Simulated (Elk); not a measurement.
# E(M) of NbTe2

Aim: the energy of NbTe2 as a function of its total spin moment.

Program: Elk 11.2.3 (patched build). Level of theory: PBE; all-electron APW+lo, Dirac cores, scalar-relativistic bands. Results are calculated unless marked as measured.

## (1) The structure

The structure is trigonal, space group P-3m1 (No. 164). The conventional cell has a = 3.720 Å, b = 3.720 Å, c = 7.148 Å, α = 90.00°, β = 90.00°, γ = 120.00°. Nb has 6 Te at 2.81 Å nearest. Nearest to Te lie 3 Nb at 2.81 Å. Farther neighbours and most contacts between anions are not listed.

The cell comes from a database of computed structures and need not be the stable phase.

## (2) Unconstrained state

The free run shows where the moment settles by itself and gives the state from which the held runs start.

Moments are seeded by fields in the spheres (the last three columns under atoms), set against the wanted direction and reduced each loop.

Contents of elk.in:

```
tasks
  0

xctype
  20

rgkmax
  8.0

nempty
  14

swidth
  0.003

reducebf
  0.6

epsengy
  1e-05

maxscl
  120

lmaxi
  2

spinpol
  .true.

sppath
  './'

avec
  7.03065816638 0.00000000000 0.00000000000
  -3.51532908329 6.08872857734 0.00000000000
  0.00000000000 0.00000000000 13.50826589112

atoms
  2
  'Nb.in'
  1
  0.0000000000 0.0000000000 0.0000000000   0.000000 0.000000 -0.100000
  'Te.in'
  2
  0.6666666700 0.3333333300 0.7456322300   0.000000 0.000000 0.000000
  0.3333333300 0.6666666700 0.2543677700   0.000000 0.000000 0.000000

ngridk
  6 6 6
```

Started as:

```
$ OMP_NUM_THREADS=2 elk
```

Numbers of over 12 decimals in the logs are rounded to 6 here.

The program printed:

```text
Info(gndstate): no moment of its own; a second start begins; STATE.OUT holds the state before
Info(gndstate): the second start gave no lower state; one of another order, or behind a
 stronger field, isn't excluded
Warning(gndstate): core states of species 2 leak from the muffin-tin :   0.4018003798E-03

--- INFO.OUT ---
┌─────────────────────────┐
│ Elk code version 11.2.3 │
└─────────────────────────┘

All units are atomic (Hartree, Bohr, etc.)

┌─────────────────────────────────────────────────┐
│ Ground-state run starting from atomic densities │
└─────────────────────────────────────────────────┘

Lattice vectors :
   7.030658166       0.000000000       0.000000000
  -3.515329083       6.088728577       0.000000000
   0.000000000       0.000000000       13.50826589

Reciprocal lattice vectors :
  0.8936838001      0.5159685826      -0.000000000
   0.000000000       1.031937165       0.000000000
   0.000000000      -0.000000000      0.4651363364

Unit cell volume      :    578.2587298
Brillouin zone volume :   0.4289606030

Muffin-tin inner radius fraction :   0.1000000000E-01

Nuclei treated as point charges

Species : 1 (Nb)
 parameters loaded from : Nb.in
 name : niobium
 nuclear charge    :   -41.00000000
 electronic charge :    41.00000000
 atomic mass :    169357.9704
 muffin-tin radius :    2.600000000
 number of radial points in muffin-tin :   1193
 inner part over the whole radius :   0.9932322271E-02
 number on inner part of muffin-tin    :    848
 approximate nuclear radius :   0.8268951942E-04
 number of mesh points to nuclear radius :    418
 atomic positions (lattice), magnetic fields (Cartesian) :
  1 :   0.00000000  0.00000000  0.00000000    0.00000000  0.00000000 -0.10000000

Species : 2 (Te)
 parameters loaded from : Te.in
 name : tellurium
 nuclear charge    :   -52.00000000
 electronic charge :    52.00000000
 atomic mass :    232600.5708
 muffin-tin radius :    2.600000000
 number of radial points in muffin-tin :   1193
 inner part over the whole radius :   0.9992174838E-02
 number on inner part of muffin-tin    :    851
 approximate nuclear radius :   0.8944870508E-04
 number of mesh points to nuclear radius :    430
 atomic positions (lattice), magnetic fields (Cartesian) :
  1 :  -0.33333333  0.33333333 -0.25436777    0.00000000  0.00000000  0.00000000
  2 :   0.33333333 -0.33333333  0.25436777    0.00000000  0.00000000  0.00000000

Total number of atoms per unit cell :    3
Total muffin-tin volume :    220.8665299
 ratio of muffin-tin to unit cell volume :   0.3819510515

Spin treatment :
 spin-polarised
 global magnetic field (Cartesian) :    0.000000000       0.000000000       0.000000000
 collinear magnetisation in z-direction

Number of Bravais lattice symmetries :   24
Number of crystal symmetries         :   12
Crystal has inversion symmetry
Real symmetric eigensolver will be used

k-point grid :      6     6     6
k-point offset :    0.000000000       0.000000000       0.000000000
k-point set is reduced with full crystal symmetry group
Total number of k-points :       34

Muffin-tin radius times maximum |G+k| :    8.000000000
 using average radius
Maximum |G+k| for APW functions       :    3.076923077
Maximum (1/2)|G+k|²                   :    4.733727811
Maximum |G| for potential and density :    12.00000000
Constant for pseudocharge density :    8
 order of it for each species :   15  15
 order of it for pair densities of each species (exact exchange by exxq0 0: 15) :   13  13
Radial integration step length :    1

G-vector grid sizes :     27    27    54
Number of G-vectors :    16893

Maximum angular momentum used for
 APW functions            :    8
 outer part of muffin-tin :    6
 inner part of muffin-tin :    2

Total nuclear charge    :   -145.0000000
Total core charge       :    100.0000000
Total valence charge    :    45.00000000
Total excess charge     :    0.000000000
Total electronic charge :    145.0000000

Effective Wigner radius, rₛ :   0.9837585702

Number of empty states         :     42
Total number of valence states :    130
Total number of core states    :    100

Third-order local-orbitals added for an l without core states : T
Total number of local-orbitals :     48

Exchange-correlation functional :     20     0     0
 Perdew-Burke-Ernzerhof, Phys. Rev. Lett. 77, 3865 (1996)
 gradient requirement :    1
 generalised gradient approximation (GGA)

Smearing type :    3
 Fermi-Dirac
Smearing width :   0.3000000000E-02
Effective electronic temperature (K) :    947.3250744

Mixing type :    3
 Broyden mixing, J. Phys. A: Math. Gen. 17, L317 (1984)

Kohn-Sham potential initialised from atomic data

┌──────────────────────────────┐
│ Self-consistent loop started │
└──────────────────────────────┘

┌─────────────────┐
│ Loop number : 1 │
└─────────────────┘

Energies :
 Fermi                       :     0.125199
 sum of occupied eigenvalues :     -10541.610301869
 electron kinetic            :      18326.538167471
 core electron kinetic       :      17913.309955077
 Coulomb                     :     -35270.581156144
 Coulomb potential           :     -28244.706607897
 nuclear-nuclear             :     -1644.7295452973
 electron-nuclear            :     -39039.161646580
 Hartree                     :      5413.3100357332
 Madelung                    :     -21148.227852196
 xc potential                :     -623.42201011555
 xc effective B-field        :    -0.77827600624599E-02
 external B-field            :      0.000000
 exchange                    :     -463.43837406981
 correlation                 :     -7.762332
 electron entropic           :    -0.85585912725702E-03
 total energy                :     -17415.244550928
 (external B-field energy excluded from total)

Density of states at Fermi energy :    28.28008112
 (states/Hartree/unit cell)

Estimated indirect band gap :   0.3301281153E-03
 from k-point 1 to k-point 32
Estimated direct band gap   :   0.1218929920E-01
 at k-point 18

Charges :
 core                        :    100.0000000
 valence                     :    45.00000000
 interstitial                :    6.079850959
 muffin-tins (core leakage)
  species : 1 (Nb)
   atom 1                    :    38.64945847     (  0.6628654035E-06)
  species : 2 (Te)
   atom 1                    :    50.13534528     (  0.4095009191E-03)
   atom 2                    :    50.13534528     (  0.4095009191E-03)
 total in muffin-tins        :    138.9201490
 total calculated charge     :    144.9985207
 total charge                :    145.0000000
 error                       :   0.1479309022E-02

Moments :
 interstitial                :   0.9776006923E-01
 muffin-tins
  species : 1 (Nb)
   atom 1                    :   0.6075624474
  species : 2 (Te)
   atom 1                    :  -0.5480204355E-01
   atom 2                    :  -0.5480204355E-01
 total in muffin-tins        :   0.4979583603
 total moment                :   0.5957184296

┌─────────────────┐
│ Loop number : 2 │
└─────────────────┘

Energies :
 Fermi                       :     0.125720
 sum of occupied eigenvalues :     -10541.526007789
 electron kinetic            :      18321.696658656
 core electron kinetic       :      17909.779761814
 Coulomb                     :     -35270.647682901
 Coulomb potential           :     -28244.558015739
 nuclear-nuclear             :     -1644.7295452973
 electron-nuclear            :     -39039.449634927
 Hartree                     :      5413.5314973237
 Madelung                    :     -21148.368675031
 xc potential                :     -618.64885593735
 xc effective B-field        :    -0.78261585368656E-02
 external B-field            :      0.000000
 exchange                    :     -463.44451464930
 correlation                 :     -7.762466
 electron entropic           :    -0.85148549894104E-03
 total energy                :     -17420.158856153
 (external B-field energy excluded from total)

Density of states at Fermi energy :    28.16432446
 (states/Hartree/unit cell)

Estimated indirect band gap :   0.1547470711E-03
 from k-point 1 to k-point 32
Estimated direct band gap   :   0.1250453375E-01
 at k-point 18

Charges :
 core                        :    100.0000000
 valence                     :    45.00000000
 interstitial                :    6.074634682
 muffin-tins (core leakage)
  species : 1 (Nb)
   atom 1                    :    38.66785393     (  0.6606736846E-06)
  species : 2 (Te)
   atom 1                    :    50.12875569     (  0.4094863906E-03)
   atom 2                    :    50.12875569     (  0.4094863906E-03)
 total in muffin-tins        :    138.9253653
 total calculated charge     :    144.9985213
 total charge                :    145.0000000
 error                       :   0.1478731802E-02

Moments :
 interstitial                :   0.9645255019E-01
 muffin-tins
  species : 1 (Nb)
   atom 1                    :   0.6099484443
  species : 2 (Te)
   atom 1                    :  -0.5539112132E-01
   atom 2                    :  -0.5539112132E-01
 total in muffin-tins        :   0.4991662017
 total moment                :   0.5956187519

RMS change in Kohn-Sham potential (target) :    2.463394071     (  0.1000000000E-05)
Absolute change in total energy (target)   :    4.914305226     (  0.1000000000E-04)

[... loops 3 to 41 left out ...]

┌──────────────────┐
│ Loop number : 42 │
└──────────────────┘

Energies :
 Fermi                       :     0.247121
 sum of occupied eigenvalues :     -10525.240009008
 electron kinetic            :      18329.856959070
 core electron kinetic       :      17912.580275607
 Coulomb                     :     -35272.752099839
 Coulomb potential           :     -28239.953849485
 nuclear-nuclear             :     -1644.7295452973
 electron-nuclear            :     -39048.222862495
 Hartree                     :      5420.2003079536
 Madelung                    :     -21152.775175097
 xc potential                :     -615.14311859363
 xc effective B-field        :    -0.42296437863598E-10
 external B-field            :      0.000000
 exchange                    :     -463.67527552505
 correlation                 :     -7.764057
 electron entropic           :    -0.18864791656222E-02
 total energy                :     -17414.336360204
 (external B-field energy excluded from total)

Density of states at Fermi energy :    69.18336784
 (states/Hartree/unit cell)

Estimated indirect band gap :   0.1268429776E-02
 from k-point 26 to k-point 8
Estimated direct band gap   :   0.1676473321E-02
 at k-point 8

Charges :
 core                        :    100.0000000
 valence                     :    45.00000000
 interstitial                :    5.841615695
 muffin-tins (core leakage)
  species : 1 (Nb)
   atom 1                    :    39.12426496     (  0.5965241705E-06)
  species : 2 (Te)
   atom 1                    :    50.01705967     (  0.4018003794E-03)
   atom 2                    :    50.01705967     (  0.4018003794E-03)
 total in muffin-tins        :    139.1583843
 total calculated charge     :    144.9985313
 total charge                :    145.0000000
 error                       :   0.1468747706E-02

Moments :
 interstitial                :  -0.1113855576E-04
 muffin-tins
  species : 1 (Nb)
   atom 1                    :  -0.4242403783E-04
  species : 2 (Te)
   atom 1                    :   0.1791775200E-05
   atom 2                    :   0.1791775200E-05
 total in muffin-tins        :  -0.3884048743E-04
 total moment                :  -0.4997904319E-04

RMS change in Kohn-Sham potential (target) :   0.4580953201E-07 (  0.1000000000E-05)
Absolute change in total energy (target)   :   0.2054894139E-05 (  0.1000000000E-04)

Convergence targets achieved

┌──────────────────┐
│ Loop number : 43 │
└──────────────────┘

Energies :
 Fermi                       :     0.247121
 sum of occupied eigenvalues :     -10525.240008999
 electron kinetic            :      18329.856959078
 core electron kinetic       :      17912.580275611
 Coulomb                     :     -35272.752099847
 Coulomb potential           :     -28239.953849478
 nuclear-nuclear             :     -1644.7295452973
 electron-nuclear            :     -39048.222862517
 Hartree                     :      5420.2003079671
 Madelung                    :     -21152.775175108
 xc potential                :     -615.14311859932
 xc effective B-field        :    -0.42128894445885E-10
 external B-field            :      0.000000
 exchange                    :     -463.67527552541
 correlation                 :     -7.764057
 electron entropic           :    -0.18864791652975E-02
 total energy                :     -17414.336360204
 (external B-field energy excluded from total)

Density of states at Fermi energy :    69.18336783
 (states/Hartree/unit cell)

Estimated indirect band gap :   0.1268432781E-02
 from k-point 26 to k-point 8
Estimated direct band gap   :   0.1676476761E-02
 at k-point 8

Charges :
 core                        :    100.0000000
 valence                     :    45.00000000
 interstitial                :    5.841615695
 muffin-tins (core leakage)
  species : 1 (Nb)
   atom 1                    :    39.12426496     (  0.5965221774E-06)
  species : 2 (Te)
   atom 1                    :    50.01705967     (  0.4018003798E-03)
   atom 2                    :    50.01705967     (  0.4018003798E-03)
 total in muffin-tins        :    139.1583843
 total calculated charge     :    144.9985313
 total charge                :    145.0000000
 error                       :   0.1468747704E-02

Moments :
 interstitial                :  -0.1111542110E-04
 muffin-tins
  species : 1 (Nb)
   atom 1                    :  -0.4234090829E-04
  species : 2 (Te)
   atom 1                    :   0.1789932346E-05
   atom 2                    :   0.1789932346E-05
 total in muffin-tins        :  -0.3876104360E-04
 total moment                :  -0.4987646470E-04

┌──────────────────────────────┐
│ Self-consistent loop stopped │
└──────────────────────────────┘

Warning : core states of species 2 leak from the muffin-tin :   0.4018003798E-03

Wrote STATE.OUT
```

Run time: 6.2 min. Hardware: 2 threads of Arm Neoverse V2, shared host; peak memory 0.22 GiB.

The moments died away, and this build then starts once more from a stronger push, within the same count of loops. That gave no lower state.

The spin moment in the muffin-tin sphere vanishes on all atoms.

Numbers from this step:

```yaml
final_state: non-magnetic
```

After 43 cycles the seed has died away: no moment is left.

## (3) Moment fixed at 0 μB

Holding the total moment away from its free value maps the energy around and beyond the minimum.

A uniform field is adjusted until the total moment meets the target; the run goes on from the state before.

Changes to elk.in since step 2:

```diff
@@ -1,3 +1,3 @@
 tasks
-  0
+  1
 
@@ -30,2 +30,11 @@
 
+fsmtype
+  1
+
+momfix
+  0.000000 0.000000 0.000000
+
+taufsm
+  0.02
+
 sppath
@@ -42,3 +51,3 @@
   1
-  0.0000000000 0.0000000000 0.0000000000   0.000000 0.000000 -0.100000
+  0.0000000000 0.0000000000 0.0000000000   0.000000 0.000000 -0.000100
   'Te.in'
```

Started as:

```
$ OMP_NUM_THREADS=2 elk
```

The program printed:

```text
Warning(gndstate): core states of species 2 leak from the muffin-tin :   0.4018003806E-03

--- INFO.OUT ---
┌─────────────────────────┐
│ Elk code version 11.2.3 │
└─────────────────────────┘

All units are atomic (Hartree, Bohr, etc.)

┌──────────────────────────────────────────┐
│ Ground-state run resuming from STATE.OUT │
└──────────────────────────────────────────┘

Lattice vectors :
   7.030658166       0.000000000       0.000000000
  -3.515329083       6.088728577       0.000000000
   0.000000000       0.000000000       13.50826589

Species : 1 (Nb)
 muffin-tin radius :    2.600000000
 atomic positions (lattice), magnetic fields (Cartesian) :
  1 :   0.00000000  0.00000000  0.00000000    0.00000000  0.00000000  0.00000000

Species : 2 (Te)
 muffin-tin radius :    2.600000000
 atomic positions (lattice), magnetic fields (Cartesian) :
  1 :  -0.33333333  0.33333333 -0.25436777    0.00000000  0.00000000  0.00000000
  2 :   0.33333333 -0.33333333  0.25436777    0.00000000  0.00000000  0.00000000

Total number of atoms per unit cell :    3
Total muffin-tin volume :    220.8665299
 ratio of muffin-tin to unit cell volume :   0.3819510515

Spin treatment :
 spin-polarised
 global magnetic field (Cartesian) :    0.000000000       0.000000000       0.000000000
 collinear magnetisation in z-direction
 fixed spin moment (FSM) calculation, type :    1
  fixing total moment to (Cartesian) :
     0.000000000       0.000000000       0.000000000

Number of Bravais lattice symmetries :   24
Number of crystal symmetries         :   12
Crystal has inversion symmetry
Real symmetric eigensolver will be used

k-point grid :      6     6     6
k-point offset :    0.000000000       0.000000000       0.000000000
k-point set is reduced with full crystal symmetry group
Total number of k-points :       34

Muffin-tin radius times maximum |G+k| :    8.000000000
 using average radius
Maximum |G+k| for APW functions       :    3.076923077
Maximum (1/2)|G+k|²                   :    4.733727811
Maximum |G| for potential and density :    12.00000000
Constant for pseudocharge density :    8
 order of it for each species :   15  15
 order of it for pair densities of each species (exact exchange by exxq0 0: 15) :   13  13
Radial integration step length :    1

G-vector grid sizes :     27    27    54
Number of G-vectors :    16893

Maximum angular momentum used for
 APW functions            :    8
 outer part of muffin-tin :    6

Number of empty states         :     42
Total number of valence states :    130
Total number of core states    :    100

Third-order local-orbitals added for an l without core states : T
Total number of local-orbitals :     48

Exchange-correlation functional :     20     0     0
 Perdew-Burke-Ernzerhof, Phys. Rev. Lett. 77, 3865 (1996)
 gradient requirement :    1
 generalised gradient approximation (GGA)

Smearing type :    3
 Fermi-Dirac
Smearing width :   0.3000000000E-02
Effective electronic temperature (K) :    947.3250744

Mixing type :    1
 Adaptive linear mixing

Potential read in from STATE.OUT

┌──────────────────────────────┐
│ Self-consistent loop started │
└──────────────────────────────┘

[... earlier loops left out ...]

┌─────────────────┐
│ Loop number : 3 │
└─────────────────┘

Energies :
 Fermi                       :     0.247121
 sum of occupied eigenvalues :     -10525.240008350
 electron kinetic            :      18329.856959237
 core electron kinetic       :      17912.580275494
 Coulomb                     :     -35272.752100171
 Coulomb potential           :     -28239.953848931
 nuclear-nuclear             :     -1644.7295452973
 electron-nuclear            :     -39048.222863529
 Hartree                     :      5420.2003086555
 Madelung                    :     -21152.775175706
 xc potential                :     -615.14311865619
 xc effective B-field        :    -0.49628379085222E-11
 external B-field            :      0.000000
 exchange                    :     -463.67527554645
 correlation                 :     -7.764057
 electron entropic           :    -0.18864791716099E-02
 total energy                :     -17414.336360390
 (external B-field energy excluded from total)

Density of states at Fermi energy :    69.18336817
 (states/Hartree/unit cell)

Estimated indirect band gap :   0.1269601707E-02
 from k-point 26 to k-point 8
Estimated direct band gap   :   0.1677901442E-02
 at k-point 8

Charges :
 core                        :    100.0000000
 valence                     :    45.00000000
 interstitial                :    5.841615657
 muffin-tins (core leakage)
  species : 1 (Nb)
   atom 1                    :    39.12426498     (  0.5965234884E-06)
  species : 2 (Te)
   atom 1                    :    50.01705968     (  0.4018003806E-03)
   atom 2                    :    50.01705968     (  0.4018003806E-03)
 total in muffin-tins        :    139.1583843
 total calculated charge     :    144.9985313
 total charge                :    145.0000000
 error                       :   0.1468747722E-02

Moments :
 interstitial                :   0.1929402265E-05
 muffin-tins
  species : 1 (Nb)
   atom 1                    :  -0.1229754086E-04
  species : 2 (Te)
   atom 1                    :   0.5014036818E-05
   atom 2                    :   0.5014036818E-05
 total in muffin-tins        :  -0.2269467224E-05
 total moment                :  -0.3400649589E-06

FSM global effective field   :  -0.5742152907E-06

┌──────────────────────────────┐
│ Self-consistent loop stopped │
└──────────────────────────────┘

Warning : core states of species 2 leak from the muffin-tin :   0.4018003806E-03

Wrote STATE.OUT
```

Run time: 27 s. Hardware: 2 threads; peak memory 0.2 GiB; 54 s of CPU time.

This step gave:

```
magnetization : 0 μB
```

Its energy is that of the free run within the threshold.

(Part 1 of 2 ends here.)

[Logs and program files are shortened in this print: banners, set-up blocks, solver, clock and traceback lines can be left out without a mark of their own.]

[Logs are printed without paths, hosts, clocks, repeated set-up lines and the standing remarks that a program may print on its own settings, such as how far it seeks lower states.]

[Hosts, paths, dates, database ids (printed as entryN), source tags and the programs' standing remarks are cut or masked in the printed files.]

[Where a cell is said to come from a database of computed structures, the database is the Materials Project.]
